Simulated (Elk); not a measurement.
# Magnetic state of CaMn2As2 from several starts, part 3 of 3

Does CaMn2As2 prefer parallel or opposed moments, or none?

Elk 11.2.3 (patched build); PBE; all-electron APW+lo, Dirac cores, scalar-relativistic bands.

So far, largest spin moment in the muffin-tin sphere (μB): step 2 (run 1 (ferro ++)) 2.56; step 3 (order 2, typed as antiferro +-) 3.22.

## 6. Spin–orbit coupling

Level of this step: PBE; all-electron APW+lo, Dirac cores, scalar-relativistic bands with second-variational spin-orbit coupling (Elk).

Orbital moments arise only with spin–orbit coupling, and measured moments hold them.

The run goes on from the saved lowest state, with the moments along the z axis of the cell.

elk.in reads:

```
tasks
  1
  15

xctype
  20

rgkmax
  7.0

nempty
  8

swidth
  0.003675

reducebf
  0.5

epsengy
  1e-05

maxscl
  100

lmaxi
  3

spinpol
  .true.

spinorb
  .true.

cmagz
  .true.

sppath
  './'

avec
  7.55954268301 0.00000000000 0.00000000000
  -3.77977134160 6.54675600446 0.00000000000
  0.00000000000 0.00000000000 13.21964524523

atoms
  3
  'Ca.in'
  1
  0.0000000000 0.0000000000 0.0000000000   0.000000 0.000000 0.000000
  'Mn.in'
  2
  0.3333333300 0.6666666700 0.6158690000   0.000000 0.000000 -0.000175
  0.6666666700 0.3333333300 0.3841310000   0.000000 0.000000 0.000175
  'As.in'
  2
  0.6666666700 0.3333333300 0.7290990000   0.000000 0.000000 0.000000
  0.3333333300 0.6666666700 0.2709010000   0.000000 0.000000 0.000000

ngridk
  10 10 6
```

Started as:

```console
OMP_NUM_THREADS=4 elk
```

Numbers of over 12 decimals in the logs are rounded to 6 here.

The program printed:

```text
Warning(gndstate): core states of species 3 leak from the muffin-tin :   0.3493818575E-03
Warning(chksvso): spin-orbit splittings by the second variation are low [figures from our tests cut]: local-orbitals by j (lorbdm 7 and 8, zora) mend levels alone
Warning(init1): few empty states an atom for a second variation :    8.000000000
 they are its basis, with spin, DFT+U, afieldc (12 by default), in Hartree-Fock and RDMFT; 30 and more for pressures

--- INFO.OUT ---
┌─────────────────────────┐
│ Elk code version 11.2.3 │
└─────────────────────────┘

All units are atomic (Hartree, Bohr, etc.)

┌──────────────────────────────────────────┐
│ Ground-state run resuming from STATE.OUT │
└──────────────────────────────────────────┘

Lattice vectors :
   7.559542683       0.000000000       0.000000000
  -3.779771342       6.546756004       0.000000000
   0.000000000       0.000000000       13.21964525

Species : 1 (Ca)
 parameters loaded from : Ca.in
 name : calcium
 nuclear charge    :   -20.00000000
 electronic charge :    20.00000000
 atomic mass :    73057.72475
 muffin-tin radius :    2.400000000
 number of radial points in muffin-tin :    993
 inner part over the whole radius :   0.9970789793E-02
 number on inner part of muffin-tin    :    698
 approximate nuclear radius :   0.6614485811E-04
 number of mesh points to nuclear radius :    321
 atomic positions (lattice), magnetic fields (Cartesian) :
  1 :   0.00000000  0.00000000  0.00000000    0.00000000  0.00000000  0.00000000

Species : 2 (Mn)
 parameters loaded from : Mn.in
 name : manganese
 nuclear charge    :   -25.00000000
 electronic charge :    25.00000000
 atomic mass :    100145.9370
 muffin-tin radius :    2.255177290
 number of radial points in muffin-tin :    993
 inner part over the whole radius :   0.9980764890E-02
 number on inner part of muffin-tin    :    699
 approximate nuclear radius :   0.7074591925E-04
 number of mesh points to nuclear radius :    331
 atomic positions (lattice), magnetic fields (Cartesian) :
  1 :   0.33333333  0.66666667  0.61586900    0.00000000  0.00000000  0.00000000
  2 :   0.66666667  0.33333333  0.38413100    0.00000000  0.00000000  0.00000000

Species : 3 (As)
 parameters loaded from : As.in
 name : arsenic
 nuclear charge    :   -33.00000000
 electronic charge :    33.00000000
 atomic mass :    136573.7220
 muffin-tin radius :    2.255177290
 number of radial points in muffin-tin :    993
 inner part over the whole radius :   0.9886192923E-02
 number on inner part of muffin-tin    :    701
 approximate nuclear radius :   0.7712558785E-04
 number of mesh points to nuclear radius :    343
 atomic positions (lattice), magnetic fields (Cartesian) :
  1 :   0.66666667  0.33333333  0.72909900    0.00000000  0.00000000  0.00000000
  2 :   0.33333333  0.66666667  0.27090100    0.00000000  0.00000000  0.00000000

Total number of atoms per unit cell :    5
Total muffin-tin volume :    250.0780833
 ratio of muffin-tin to unit cell volume :   0.3822382574

Spin treatment :
 spin-polarised
 spin-orbit coupling
 global magnetic field (Cartesian) :    0.000000000       0.000000000       0.000000000
 collinear magnetisation in z-direction

Number of Bravais lattice symmetries :   24
Number of crystal symmetries         :    6
Crystal has no inversion symmetry
Complex Hermitian eigensolver will be used

k-point grid :     10    10     6
k-point offset :    0.000000000       0.000000000       0.000000000
k-point set is reduced with full crystal symmetry group
Total number of k-points :      112

Muffin-tin radius times maximum |G+k| :    7.000000000
 using average radius
Maximum |G+k| for APW functions       :    3.064608292
Maximum (1/2)|G+k|²                   :    4.695911992
Maximum |G| for potential and density :    12.00000000
Constant for pseudocharge density :    7
 order of it for each species :   14  14  14
 order of it for pair densities of each species (exact exchange by exxq0 0: 14) :   11   9   9
Radial integration step length :    1

G-vector grid sizes :     30    30    54
Number of G-vectors :    19113

Maximum angular momentum used for
 APW functions            :    8
 outer part of muffin-tin :    6
 inner part of muffin-tin :    3

Number of empty states         :     40
Total number of valence states :    152
Total number of core states    :     66

Third-order local-orbitals added for an l without core states : T
Total number of local-orbitals :     94

Exchange-correlation functional :     20     0     0
 Perdew-Burke-Ernzerhof, Phys. Rev. Lett. 77, 3865 (1996)
 gradient requirement :    1
 generalised gradient approximation (GGA)

Smearing type :    3
 Fermi-Dirac
Smearing width :   0.3675000000E-02
Effective electronic temperature (K) :    1160.473216

Mixing type :    3
 Broyden mixing, J. Phys. A: Math. Gen. 17, L317 (1984)

Potential read in from STATE.OUT

┌──────────────────────────────┐
│ Self-consistent loop started │
└──────────────────────────────┘

[... earlier loops left out ...]

┌──────────────────┐
│ Loop number : 12 │
└──────────────────┘

Energies :
 Fermi                       :     0.249335
 sum of occupied eigenvalues :     -4351.3155744123
 electron kinetic            :      7656.1677786711
 core electron kinetic       :      7009.3445764962
 Coulomb                     :     -14867.393855285
 Coulomb potential           :     -11606.364698338
 nuclear-nuclear             :     -990.21591542416
 electron-nuclear            :     -16173.874375665
 Hartree                     :      2296.6964358042
 Madelung                    :     -9064.2115061162
 xc potential                :     -400.71677743554
 xc effective B-field        :    -0.401877
 external B-field            :      0.000000
 exchange                    :     -302.41903108705
 correlation                 :     -6.333691
 electron entropic           :    -0.31285359275115E-02
 total energy                :     -7519.9819269504
 (external B-field energy excluded from total)

Density of states at Fermi energy :    70.21324670
 (states/Hartree/unit cell)

Estimated indirect band gap :   0.3577553638E-03
 from k-point 9 to k-point 32
Estimated direct band gap   :   0.4685670081E-02
 at k-point 58

Charges :
 core                        :    66.00000000
 valence                     :    70.00000000
 interstitial                :    8.231016268
 muffin-tins (core leakage)
  species : 1 (Ca)
   atom 1                    :    18.19404402     ( -0.1987620095E-06)
  species : 2 (Mn)
   atom 1                    :    23.51653698     ( -0.2210935559E-06)
   atom 2                    :    23.51653698     ( -0.2210935559E-06)
  species : 3 (As)
   atom 1                    :    31.27093288     (  0.3493818575E-03)
   atom 2                    :    31.27093288     (  0.3493818575E-03)
 total in muffin-tins        :    127.7689837
 total calculated charge     :    135.9988100
 total charge                :    136.0000000
 error                       :   0.1189993498E-02

Moments :
 interstitial                :  -0.3397107220E-15
 muffin-tins
  species : 1 (Ca)
   atom 1                    :  -0.1319673571E-21
  species : 2 (Mn)
   atom 1                    :    3.221028396
   atom 2                    :   -3.221028396
  species : 3 (As)
   atom 1                    :  -0.1238074734E-01
   atom 2                    :   0.1238074734E-01
 total in muffin-tins        :    0.000000000
 total moment                :  -0.3397107220E-15

┌──────────────────────────────┐
│ Self-consistent loop stopped │
└──────────────────────────────┘

Warning : core states of species 3 leak from the muffin-tin :   0.3493818575E-03

Wrote STATE.OUT
```

Elapsed: 10 min, on 4 threads of Arm Neoverse V1, shared host; peak memory 0.61 GiB; 41 min of CPU time.

Spin moment in the muffin-tin sphere by atom:

```
atom  spin moment in the muffin-tin sphere (μB)
 Ca1                                       0.00
 Mn2                                       3.22
 Mn3                                      -3.22
 As4                                      -0.01
 As5                                       0.01
```

Read from the output:

- density of states at the Fermi level: 2.580 states/eV/cell
- moment between the spheres: 0 μB
- magnetization: 0 μB
- final state: antiferromagnetic

Orbital moment <L> in the sphere by atom:

| atom | x (μB) | y (μB) | z (μB) | size |
| --- | --- | --- | --- | --- |
| Ca1 | 0.0000 | 0.0000 | 0.0000 | 0.0000 |
| Mn2 | 0.0000 | 0.0000 | 0.0178 | 0.0178 |
| Mn3 | 0.0000 | 0.0000 | -0.0178 | 0.0178 |
| As4 | 0.0000 | 0.0000 | -0.0003 | 0.0003 |
| As5 | 0.0000 | 0.0000 | 0.0003 | 0.0003 |

## 7. Outcome

- lowest state found: antiferromagnetic (typed antiferro +-)
- largest site moment: 3.22 μB
- next state: ferromagnetic, 192 meV a seeded atom higher
- energy gained by spin polarisation: 606 meV a seeded atom
- with spin–orbit coupling: largest spin moment and its orbital moment: 3.22 and 0.0178 μB

**Reading.** The lowest state found is antiferromagnetic, reached from the start antiferro +-, with moments up to 3.22 μB. The next state costs 192 meV a seeded atom. The orbital moment is almost quenched. Only 3 starts are shown; other collinear patterns, canted and longer-period orders are not.

[Logs and program files are shortened in this print: banners, set-up blocks, solver, clock and traceback lines can be left out without a mark of their own.]

[Logs are printed without paths, hosts, clocks, repeated set-up lines and the standing remarks that a program may print on its own settings, such as how far it seeks lower states.]

[Hosts, paths, dates, database ids (printed as entryN), source tags and the programs' standing remarks are cut or masked in the printed files.]

[Where a cell is said to come from a database of computed structures, the database is the Materials Project.]
